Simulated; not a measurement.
**CrCl3: checking a spin model with pencil and paper**

Task: from a short table of exchange couplings for CrCl3, derive the molecular field and what follows from it.

Main program and level: unnamed code; PBEsol with U = 3.5 eV on Cr d; plane-wave spin-polarised DFT, collinear, default PAW files, exchange couplings from one run's states.

In doubt: couplings from runs with rigid moments are approximate, which bears on exchange couplings and what follows from them.

## 1. The starting structure

Symmetry: R-3, No. 148, trigonal system. Conventional cell: a = 5.996 Å, b = 5.996 Å, c = 17.885 Å, α = 90.00°, β = 90.00°, γ = 120.00°. Nearest to Cr lie 6 Cl at 2.35 Å. Cl has 2 Cr at 2.35 Å nearest. Farther neighbours and most contacts between anions are not listed.

## 2. Given

File input.yaml:

```yaml
crystal:
  lattice:
    - [2.9980550308, 1.7309278791, 5.9617363935]
    - [-2.9980550308, 1.7309278791, 5.9617363935]
    - [0.0, -3.4618557582, 5.9617363935]
  atoms:
    - { symbol: Cr, position: [0.33346941, 0.33346941, 0.33346941], spin: 2.8 }
    - { symbol: Cr, position: [0.66653059, 0.66653059, 0.66653059], spin: 2.8 }
    - { symbol: Cl, position: [0.7189922, 0.07437532, 0.43065408] }
    - { symbol: Cl, position: [0.92562468, 0.56934592, 0.2810078] }
    - { symbol: Cl, position: [0.07437532, 0.43065408, 0.7189922] }
    - { symbol: Cl, position: [0.56934592, 0.2810078, 0.92562468] }
    - { symbol: Cl, position: [0.2810078, 0.92562468, 0.56934592] }
    - { symbol: Cl, position: [0.43065408, 0.7189922, 0.07437532] }
magnetization:
  spin_polarized: true
kpoints:
  mp_grid: { grid: [6, 6, 6] }
  band_path:
    path:
      - [0.0, 0.0, 0.0]
      - [-0.5, -0.5, -0.5]
      - [-0.5, -0.222864704, -0.777135296]
      - [-0.222864704, 0.222864704, -0.5]
      - [0.0, 0.0, -0.5]
      - [0.0, 0.0, 0.0]
      - [0.0, 0.361432352, -0.361432352]
    npoints: 11
hamiltonian:
  xc: pbesol
  hubbard:
    sites: [{ species: Cr, l: d, u_eff: 3.5, starting_ns: occupation_matrices }]
    projectors: ortho-atomic
scf:
  occupations: { method: fermi_dirac, width: 0.1 }
  lower_state_search: "off"
output:
  write_bands: true
  eigenstates:
    nscf_kmesh: { grid: [6, 6, 6] }
    top_band: c52
    exchange_couplings: { magnetic: [{ species: Cr }] }
checkpoint:
  read: ground.run
```

Started as:

```
> dft run input.yaml --threads 8 --pin off --max-ram 15360MiB --backend cpu --events-out ev --progress --plain --runs-dir out
```

Numbers of over 12 decimals in the logs are rounded to 6 here.

What it wrote:

```text
[...]
k-point 0 ↑: bands = [... 31 lower, 1.8919, 2.1220, 2.4891, 2.5652, 2.5652, 2.8043, 2.8043, 5.3928, ... 7 higher]
  k-point 1 ↑: bands = [... 31 lower, 1.9071, 2.1585, 2.4787, 2.5212, 2.5626, 2.7183, 2.8518, 5.3535, ... 7 higher]
  k-point 2 ↑: bands = [... 31 lower, 1.9786, 2.2648, 2.3447, 2.4451, 2.5781, 2.6764, 2.9303, 5.3087, ... 7 higher]
  k-point 39 ↓: bands = [... 31 lower, 2.4861, 7.0013, 7.0013, 7.2020, 7.2146, 7.2146, 7.2152, 7.5329, ... 7 higher]
Occupation matrices written to <dir>
[key lines of the parts left out:]
SCF converged after 12 iterations
Magnetization: 6.0000 μB (38.0000 up, 32.0000 down)
Free energy (F): -13068.061337 eV
Fermi energy:    4.076521 eV
```

Wall time 5.6 min (8 threads of Arm Neoverse N1, shared host); peak memory 2.2 GiB; 44 min of CPU time.

This run about the ferromagnetic state, at constrained moments, gave the couplings below. The convention is E = −Σ J_ij e_i·e_j over ordered pairs of unit vectors, so every pair counts twice and J > 0 favours parallel moments. The Cr atoms that carry the moments see the same couplings, so one of them stands for all; s is +1 for neighbours whose moment is parallel in this state and −1 for opposed ones.

| distance (Å) | neighbours z | s | J (meV) |
| --- | --- | --- | --- |
| 3.46 | 3 | +1 | 4.56 |
| 5.96 | 1 | +1 | 0.0192 |
| 6.00 | 6 | +1 | 0.2 |

Shells beyond 6.00 Å are left out: from this cut on the running sum stays, over the next shells, within 2.5 % of the sum out to 11.9 Å, so closeness to the program's value is partly built in; the exercise shows the formula.

## 3. Mean-field temperature

In mean field each spin sees h = 2 J₀ m along its own direction, with J₀ = Σ z s J (the 2 comes from counting each pair twice). For classical unit spins m = coth x − 1/x with x = h/k_BT, which is x/3 for small x, so order sets in at k_BT = 2 J₀/3.

| distance (Å) | z × s × J | term (meV) | running J₀ (meV) | 2 J₀/3k_B (K) |
| --- | --- | --- | --- | --- |
| 3.46 | 3 × (+1) × (4.56) | 13.7 | 13.7 | 106 |
| 5.96 | 1 × (+1) × (0.0192) | 0.0192 | 13.7 | 106 |
| 6.00 | 6 × (+1) × (0.2) | 1.20 | 14.9 | 115 |

With k_B = 0.08617 meV/K: T = 2 × 14.90 / (3 × 0.08617) = 115 K. The program, summing all shells, gives 116 K.

## 4. Energies of other orders

The energy of a collinear order is −Σ z s J a spin, with the signs s of that order. Summed by program over every pair out to 11.9 Å, against the free energies of self-consistent runs at a smearing of 0.1 eV (meV a magnetic atom, above «ferro ++»; q in fractions of the reciprocal vectors of the smallest cell):

| typed order | from the couplings | self-consistent | largest moment (μB) |
| --- | --- | --- | --- |
| antiferro q=(0,0,1/2) +−+− | 10.7 | 9.65 | 2.81 |
| antiferro q=(0,1/2,1/2) +−−+ | 10.8 | 9.76 | 2.81 |
| antiferro q=(0,0,1/2) +−−+ | 20.1 | 17.9 | 2.80 |
| antiferro +− | 27.3 | 23.5 | 2.79 |
| antiferro q=(1/2,1/2,1/2) +−+− | 27.5 | 23.7 | 2.79 |

## 5. What came out

| Property | Result |
| --- | --- |
| J₀ from the table | 14.9 meV |
| mean-field temperature by hand | 115 K |
| mean-field temperature of the program | 116 K |

In words: The table gives J₀ = 14.9 meV and a mean-field temperature of 115 K, 0.90 % from the program's value. Summed by distance, the neighbours at 3.46 Å support the order most, with 13.7 meV. The couplings miss the energies of the other orders by up to 16 %; leaving out the last 1 Å of pairs moves the sums by under 0.01 meV. Fluctuations lower the estimate: 51.0 K by Tyablikov, against 116 K in mean field. The measured 15 K (Neel temperature, onset of (0,0,9/2) magnetic Bragg peak; “Gapless Dirac magnons in CrCl3” (2021, arxiv:2110.10771)) is not set against the computed temperatures: the state computed is of another kind than the measured one, or its couplings lead away from it.

**Limits.** In sibling runs with other settings (the kind of rotation, the Hubbard U, the functional and Hund's J; 2 of 7 at rigid moments) the mean-field temperature, where this order stays the lowest by its couplings, runs from 57.2 to 135 K. This exercise is set only for crystals whose listed pairs give the program's mean-field value within 4 %, so that agreement is no test of the method. Temperatures are for classical spins of fixed length. The cell is a computed entry of a database, at its computed volume; whether it is the phase that this substance takes at low temperature was not checked, so the results belong to this structure alone. Left out of this account: 10 Monte Carlo runs that failed a check (kept pairs that miss the full mean field or do not join the spins in all directions, a cold end out of equilibrium, or a doubtful anisotropy). The program's own search for lower states was off in the run that this rests on.

[Logs and program files are shortened in this print: banners, set-up blocks, solver, clock and traceback lines can be left out without a mark of their own.]

[Logs are printed without paths, hosts, clocks, repeated set-up lines and the standing remarks that a program may print on its own settings, such as how far it seeks lower states.]

[Hosts, paths, dates, database ids (printed as entryN), source tags and the programs' standing remarks are cut or masked in the printed files.]

[Where a cell is said to come from a database of computed structures, the database is the Materials Project.]
